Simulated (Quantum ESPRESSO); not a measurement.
# Collinear magnetic orders of Nd2SO2 with Quantum ESPRESSO

Wanted: the moments of Nd2SO2 and the energy of each order that was tried.

Method: PBE with U = 6 eV on Nd f (atomic projectors); plane waves with SSSP 1.3 efficiency PBE potentials, no spin-orbit coupling, in Quantum ESPRESSO 7.5.

### Step 1. The structure

Symmetry: P-3m1, No. 164, trigonal system. Conventional cell: a = 3.946 Å, b = 3.946 Å, c = 6.790 Å, α = 90.00°, β = 90.00°, γ = 120.00°. Nearest to Nd lie 4 O at 2.33 to 2.38 Å and 3 S at 3.01 Å. Nearest to S lie 6 Nd at 3.01 Å. Nearest to O lie 4 Nd at 2.33 to 2.38 Å. Farther neighbours and most contacts between anions are not listed.

The cell comes from the Crystallography Open Database.

The settings of this session are cheaper than careful work needs (see the inputs), so it shows what such settings give, not the properties of the crystal.

### Step 2. Start 1: ferro ++

The signs are those of the starting moments on the seeded atoms, the atoms that are given a moment.

File pw.in:

```
&CONTROL
  calculation = 'scf'
  prefix = 'pwscf'
  outdir = './tmp'
  pseudo_dir = './pseudo'
  disk_io = 'nowf'
/
&SYSTEM
  ibrav = 0
  nat = 5
  ntyp = 3
  ecutwfc = 55
  ecutrho = 440
  nbnd = 35
  occupations = 'smearing'
  smearing = 'fd'
  degauss = 0.00734986
  nspin = 2
  starting_magnetization(1) = 0.2143
  starting_magnetization(2) = 0
  starting_magnetization(3) = 0
/
&ELECTRONS
  conv_thr = 1d-08
  electron_maxstep = 150
  mixing_beta = 0.3
  diagonalization = 'paro'
/
ATOMIC_SPECIES
Nd    144.2420 Nd.paw.z_14.atompaw.wentzcovitch.v1.2.upf
S      32.0600 s_pbe_v1.4.uspp.F.UPF
O      15.9990 O.pbe-n-kjpaw_psl.0.1.UPF
CELL_PARAMETERS bohr
   7.4568592878    0.0000000000    0.0000000000
  -3.7284296439    6.4578295756    0.0000000000
   0.0000000000    0.0000000000   12.8312403862
ATOMIC_POSITIONS crystal
Nd      0.3333333333    0.6666666667    0.2900000000
Nd      0.6666666667    0.3333333333    0.7100000000
S       0.0000000000    0.0000000000    0.0000000000
O       0.3333333333    0.6666666667    0.6400000000
O       0.6666666667    0.3333333333    0.3600000000
K_POINTS automatic
4 4 2 0 0 0
HUBBARD {atomic}
U Nd-4f 6.0000
```

The run is started by

```bash
$ OMP_NUM_THREADS=1 mpirun -n 2 pw.x -nk 2 -in pw.in > pw.out
```

The log of the run:

```text
Program PWSCF v.7.5 starts

     file Nd.paw.z_14.atompaw.wentzcovitch.v1.2.upf: wavefunction(s)  6S 0P 5D 0D 0F renormalized
     file O.pbe-n-kjpaw_psl.0.1.UPF: wavefunction(s)  2P renormalized
     Message from routine setup:
     using ibrav=0 with symmetry is DISCOURAGED, use correct ibrav instead

     K-points division:     npool     =       2
     Subspace diagonalization in iterative solution of the eigenvalue problem:

     G-vector sticks info
     --------------------
     sticks:   dense  smooth     PW     G-vecs:    dense   smooth      PW
     Sum        1675     847    241                96259    34099    5229

     Using Slab Decomposition

     bravais-lattice index     =            0
     lattice parameter (alat)  =       7.4569  a.u.
     unit-cell volume          =     617.8900 (a.u.)^3
     number of atoms/cell      =            5
     number of atomic types    =            3
     number of electrons       =        46.00
     number of Kohn-Sham states=           35
     kinetic-energy cutoff     =      55.0000  Ry
     charge density cutoff     =     440.0000  Ry
     scf convergence threshold =      1.0E-08
     mixing beta               =       0.3000
     number of iterations used =            8  plain     mixing
     Exchange-correlation= SLA  PW   PBX  PBC
                           (   1   4   3   4   0   0   0)
     Hubbard projectors: atomic
     Hubbard parameters of DFT+U (Dudarev formulation) in eV:
     U(Nd-4f) =  6.0000

     Internal variables: lda_plus_u =T, lda_plus_u_kind = 0

     Internal variables: orbital_resolved =F, hub_pot_fix =F, apply_U = F

     celldm(1)=   7.456859  celldm(2)=   0.000000  celldm(3)=   0.000000
     celldm(4)=   0.000000  celldm(5)=   0.000000  celldm(6)=   0.000000

     crystal axes: (cart. coord. in units of alat)
               a(1) = (   1.000000   0.000000   0.000000 )
               a(2) = (  -0.500000   0.866025   0.000000 )
               a(3) = (   0.000000   0.000000   1.720730 )

     reciprocal axes: (cart. coord. in units 2 pi/alat)
               b(1) = (  1.000000  0.577350 -0.000000 )
               b(2) = (  0.000000  1.154701  0.000000 )
               b(3) = (  0.000000 -0.000000  0.581149 )

     PseudoPot. # 1 for Nd read from file:
     Nd.paw.z_14.atompaw.wentzcovitch.v1.2.upf
     Pseudo is Projector augmented-wave + core cor, Zval = 14.0
     Generated using ATOMPAW code
     Shape of augmentation charge: BESSEL
     Using radial grid of 1105 points,  8 beta functions with:
                l(1) =   0
                l(2) =   0
                l(3) =   1
                l(4) =   1
                l(5) =   2
                l(6) =   2
                l(7) =   3
                l(8) =   3
     Q(r) pseudized with 0 coefficients

     PseudoPot. # 2 for S  read from file:
     s_pbe_v1.4.uspp.F.UPF
     Pseudo is Ultrasoft + core correction, Zval =  6.0
     Generated by new atomic code, or converted to UPF format
     Using radial grid of  907 points,  6 beta functions with:
                l(1) =   0
                l(2) =   0
                l(3) =   1
                l(4) =   1
                l(5) =   2
                l(6) =   2
     Q(r) pseudized with  8 coefficients,  rinner =    1.300   1.300   1.300
                                                       1.300   1.300

     PseudoPot. # 3 for O  read from file:
     O.pbe-n-kjpaw_psl.0.1.UPF
     Pseudo is Projector augmented-wave + core cor, Zval =  6.0
     Generated using "atomic" code by A. Dal Corso  v.5.0.99 svn rev. 10869
     Shape of augmentation charge: BESSEL
     Using radial grid of 1095 points,  4 beta functions with:
                l(1) =   0
                l(2) =   0
                l(3) =   1
                l(4) =   1
     Q(r) pseudized with 0 coefficients

     atomic species   valence    mass     pseudopotential
     Nd               14.00   144.24200     Nd( 1.00)
     S                 6.00    32.06000     S ( 1.00)
     O                 6.00    15.99900     O ( 1.00)

     Starting magnetic structure
     atomic species   magnetization
     Nd              0.214
     S               0.000
     O               0.000

     12 Sym. Ops., with inversion, found

   Cartesian axes

     site n.     atom                  positions (alat units)
         1        Nd     tau(   1) = (  -0.0000000   0.5773503   0.4990117  )
         2        Nd     tau(   2) = (   0.5000000   0.2886751   1.2217182  )
         3        S      tau(   3) = (   0.0000000   0.0000000   0.0000000  )
         4        O      tau(   4) = (  -0.0000000   0.5773503   1.1012671  )
         5        O      tau(   5) = (   0.5000000   0.2886751   0.6194627  )

     number of k points=     8  Fermi-Dirac smearing, width (Ry)=  0.0073
                       cart. coord. in units 2pi/alat
        k(    1) = (   0.0000000   0.0000000   0.0000000), wk =   0.0312500
        k(    2) = (   0.0000000   0.0000000  -0.2905744), wk =   0.0312500
        k(    3) = (   0.0000000   0.2886751   0.0000000), wk =   0.1875000
        k(    4) = (   0.0000000   0.2886751  -0.2905744), wk =   0.1875000
        k(    5) = (   0.0000000  -0.5773503   0.0000000), wk =   0.0937500
        k(    6) = (   0.0000000  -0.5773503  -0.2905744), wk =   0.0937500
        k(    7) = (   0.2500000   0.4330127   0.0000000), wk =   0.1875000
        k(    8) = (   0.2500000   0.4330127  -0.2905744), wk =   0.1875000

     Dense  grid:    96259 G-vectors     FFT dimensions: (  50,  50,  90)

     Smooth grid:    34099 G-vectors     FFT dimensions: (  36,  36,  64)

     Generating pointlists ...
     new r_m :   0.2433 (alat units)  1.8141 (a.u.) for type    1
     new r_m :   0.3148 (alat units)  2.3473 (a.u.) for type    2
     new r_m :   0.2433 (alat units)  1.8141 (a.u.) for type    3

     Initial potential from superposition of free atoms

     starting charge      45.9876, renormalised to      46.0000

     STARTING HUBBARD OCCUPATIONS:

     =================== HUBBARD OCCUPATIONS ===================
     ------------------------ ATOM    1 ------------------------
     Tr[ns(  1)] (up, down, total) =   3.00000  0.00000  3.00000
     Atomic magnetic moment for atom   1 =   3.00000
     [... lines left out ...]
     ------------------------ ATOM    2 ------------------------
     Tr[ns(  2)] (up, down, total) =   3.00000  0.00000  3.00000
     Atomic magnetic moment for atom   2 =   3.00000
     [... lines left out ...]
     Number of occupied Hubbard levels =    6.0000

     Atomic wfc used for Hubbard projectors are NOT orthogonalized

     Starting wfcs are   76 randomized atomic wfcs
     Checking if some PAW data can be deallocated...

     Self-consistent Calculation

     iteration #  1     ecut=    55.00 Ry     beta= 0.30
     ParO style diagonalization
     ethr =  1.00E-02,  avg # of iterations =  5.0

     =================== HUBBARD OCCUPATIONS ===================
     ------------------------ ATOM    1 ------------------------
     Tr[ns(  1)] (up, down, total) =   3.02518  0.05946  3.08464
     Atomic magnetic moment for atom   1 =   2.96572
     [... lines left out ...]
     ------------------------ ATOM    2 ------------------------
     Tr[ns(  2)] (up, down, total) =   3.02518  0.05946  3.08464
     Atomic magnetic moment for atom   2 =   2.96572
     [... lines left out ...]
     Number of occupied Hubbard levels =    6.1693

     total energy              =   -1181.83968438 Ry
     estimated scf accuracy    <       1.45652289 Ry

     total magnetization       =     6.00 Bohr mag/cell
     absolute magnetization    =     6.41 Bohr mag/cell

     iteration #  2     ecut=    55.00 Ry     beta= 0.30
     ParO style diagonalization
     ethr =  3.17E-03,  avg # of iterations =  6.8

     total energy              =   -1182.24330982 Ry
     estimated scf accuracy    <       0.56002595 Ry

     total magnetization       =     6.01 Bohr mag/cell
     absolute magnetization    =     7.12 Bohr mag/cell

     iteration #  3     ecut=    55.00 Ry     beta= 0.30
     ParO style diagonalization
     ethr =  1.22E-03,  avg # of iterations =  6.3

     total energy              =   -1182.34956335 Ry
     estimated scf accuracy    <       0.32973095 Ry

     total magnetization       =     6.00 Bohr mag/cell
     absolute magnetization    =     6.69 Bohr mag/cell

     [... further iterations left out ...]

     iteration # 38     ecut=    55.00 Ry     beta= 0.30
     ParO style diagonalization
     ethr =  2.10E-09,  avg # of iterations =  9.3

     total energy              =   -1182.69256590 Ry
     estimated scf accuracy    <       0.00000050 Ry

     total magnetization       =     6.00 Bohr mag/cell
     absolute magnetization    =     6.68 Bohr mag/cell

     iteration # 39     ecut=    55.00 Ry     beta= 0.30
     ParO style diagonalization
     ethr =  1.08E-09,  avg # of iterations = 11.8

     total energy              =   -1182.69257057 Ry
     estimated scf accuracy    <       0.00000008 Ry

     total magnetization       =     6.00 Bohr mag/cell
     absolute magnetization    =     6.68 Bohr mag/cell

     iteration # 40     ecut=    55.00 Ry     beta= 0.30
     ParO style diagonalization
     ethr =  1.80E-10,  avg # of iterations = 11.0

     total energy              =   -1182.69256817 Ry
     estimated scf accuracy    <       0.00000004 Ry

     total magnetization       =     6.00 Bohr mag/cell
     absolute magnetization    =     6.68 Bohr mag/cell

     iteration # 41     ecut=    55.00 Ry     beta= 0.30
     ParO style diagonalization
     ethr =  9.09E-11,  avg # of iterations = 15.7

     Magnetic moment per site  (integrated on atomic sphere of radius R)
     atom   1 (R=0.243)  charge=  9.4659  magn=  2.9775
     atom   2 (R=0.243)  charge=  9.4659  magn=  2.9775
     atom   3 (R=0.315)  charge=  5.5699  magn= -0.1783
     atom   4 (R=0.243)  charge=  6.2026  magn= -0.0694
     atom   5 (R=0.243)  charge=  6.2026  magn= -0.0694

     End of self-consistent calculation

     =================== HUBBARD OCCUPATIONS ===================
     ------------------------ ATOM    1 ------------------------
     Tr[ns(  1)] (up, down, total) =   3.20801  0.07789  3.28591
     Atomic magnetic moment for atom   1 =   3.13012
     [... lines left out ...]
     ------------------------ ATOM    2 ------------------------
     Tr[ns(  2)] (up, down, total) =   3.20801  0.07789  3.28591
     Atomic magnetic moment for atom   2 =   3.13012
     [... lines left out ...]
     Number of occupied Hubbard levels =    6.5718

     [... lines left out ...]
     the Fermi energy is    10.5351 ev

!    total energy              =   -1182.69257244 Ry
     estimated scf accuracy    <          5.1E-09 Ry
     smearing contrib. (-TS)   =      -0.01592316 Ry
     internal energy E=F+TS    =   -1182.67664929 Ry

     The total energy is F=E-TS. E is the sum of the following terms:
     one-electron contribution =     -75.17430591 Ry
     hartree contribution      =      74.64775129 Ry
     xc contribution           =     -51.99578075 Ry
     ewald contribution        =    -251.91361367 Ry
     Hubbard energy            =       0.26827655 Ry
     one-center paw contrib.   =    -878.50897679 Ry

     total magnetization       =     6.00 Bohr mag/cell
     absolute magnetization    =     6.68 Bohr mag/cell

     convergence has been achieved in  41 iterations

=------------------------------------------------------------------------------=
   JOB DONE.
=------------------------------------------------------------------------------=
```

Wall time 9 min (2 MPI ranks of Arm Neoverse V1, shared host); peak memory 1.2 GiB; 18 min of CPU time.

Spin moment in the atom's sphere by atom:

```
atom  spin moment in the atom's sphere (μB)
 Nd1                                   2.98
 Nd2                                   2.98
  S3                                  -0.18
  O4                                  -0.07
  O5                                  -0.07
```

Numbers from this step:

```yaml
smearing_term_ts: 0.2166 eV
magnetization: 6.001 μB
absolute_magnetization: 6.679 μB
final_state: ferromagnetic
```

Spin density in the ac plane at fractional y = 0.333, with atoms of Nd and O within 0.2 Å of it.

Values in e/Å³, 24 rows by 14 columns, each cell a mean:
```
 0.0  0.0  0.0  0.0  0.0  0.0  0.0  0.0  0.0  0.0  0.0  0.0  0.0  0.0
 0.0  0.0  0.0  0.0  0.0  0.0  0.0  0.0  0.0  0.0  0.0  0.0  0.0  0.0
 0.0  0.0  0.0  0.0  0.0  0.0  0.0  0.0  0.0  0.1  0.0  0.0  0.0  0.0
 0.0  0.0  0.0  0.0  0.0  0.0  0.0  0.0  0.1  0.4  0.2  0.0  0.0  0.0
 0.0  0.0  0.0  0.0  0.0  0.0  0.1  0.2  0.6  1.3  0.8  0.2  0.1  0.0
 0.0  0.0  0.0  0.0  0.0  0.0  0.2  0.8  1.9  2.8  2.1  1.0  0.3  0.1
 0.0  0.0  0.0  0.0  0.0  0.0  0.3  1.3  2.9  4.2  3.3  1.6  0.4  0.1
 0.0  0.0  0.0  0.0  0.0  0.0  0.3  1.1  2.5  3.5  2.8  1.4  0.4  0.1
 0.0  0.0  0.0  0.0  0.0  0.0  0.1  0.4  0.9  1.7  1.1  0.5  0.1  0.0
 0.0  0.0  0.0  0.0  0.0  0.0  0.0  0.0  0.2  0.6  0.3  0.1  0.0  0.0
 0.0  0.0  0.0  0.0  0.0  0.0  0.0  0.0  0.0  0.1  0.1  0.0  0.0  0.0
 0.0  0.0  0.0  0.0  0.0  0.0  0.0  0.0  0.0  0.0  0.0  0.0  0.0  0.0
 0.0  0.0  0.0  0.0  0.0  0.0  0.0  0.0  0.0  0.0  0.0  0.0  0.0  0.0
 0.0  0.0  0.0  0.0  0.0  0.0  0.0  0.0  0.0 -0.1  0.0  0.0  0.0  0.0
 0.0  0.0  0.0  0.0  0.0  0.0  0.0  0.0 -0.1 -0.1 -0.1  0.0  0.0  0.0
 0.0  0.0  0.0  0.0  0.0  0.0  0.0  0.0 -0.1 -0.1 -0.1  0.0  0.0  0.0
 0.0  0.0  0.0  0.0  0.0  0.0  0.0  0.0  0.0 -0.1 -0.1  0.0  0.0  0.0
 0.0  0.0  0.0  0.0  0.0  0.0  0.0  0.0  0.0  0.0  0.0  0.0  0.0  0.0
 0.0  0.0  0.0  0.0  0.0  0.0  0.0  0.0  0.0  0.0  0.0  0.0  0.0  0.0
 0.0  0.0  0.0  0.0  0.0  0.0  0.0  0.0  0.0  0.0  0.0  0.0  0.0  0.0
 0.0  0.0  0.0  0.0  0.0  0.0  0.0  0.0  0.0  0.0  0.0  0.0  0.0  0.0
 0.0  0.0  0.0  0.0  0.0  0.0  0.0  0.0  0.0  0.0  0.0  0.0  0.0  0.0
 0.0  0.0  0.0  0.0  0.0  0.0  0.0  0.0  0.0  0.0  0.0  0.0  0.0  0.0
 0.0  0.0  0.0  0.0  0.0  0.0  0.0  0.0  0.0  0.0  0.0  0.0  0.0  0.0
```
Columns run along a (3.9 Å), rows up along c (6.8 Å). Atoms in or near the plane, at fractional coordinates: Nd at (0.67, 0.71), O at (0.67, 0.36).

Valence density in the ac plane at fractional y = 0.333, with atoms of Nd and O within 0.2 Å of it. It is the smooth field of the valence electrons, not physical close to the nuclei.

Ten even steps from '0' (0.0 e/Å³) to '9' (6.4 e/Å³), each cell a mean:
```
00000000000000
00000000000000
00000000000000
00000000121000
00000002344210
00000013676420
00000024787520
00000024677520
00000012454310
00000001232100
00000000010000
00000000000000
00000000111000
00000001354200
00000002798310
00000003798410
00000001465200
00000000121000
00000000000000
00000000000000
00000000000000
00000000000000
00000000000000
00000000000000
```
Columns run along a (3.9 Å), rows up along c (6.8 Å). Atoms in or near the plane, at fractional coordinates: Nd at (0.67, 0.71), O at (0.67, 0.36).

[end of part 1 of 2]

[Logs and program files are shortened in this print: banners, set-up blocks, solver, clock and traceback lines can be left out without a mark of their own.]

[Logs are printed without paths, hosts, clocks, repeated set-up lines and the standing remarks that a program may print on its own settings, such as how far it seeks lower states.]

[Hosts, paths, dates, database ids (printed as entryN), source tags and the programs' standing remarks are cut or masked in the printed files.]

[Where a cell is said to come from a database of computed structures, the database is the Materials Project.]
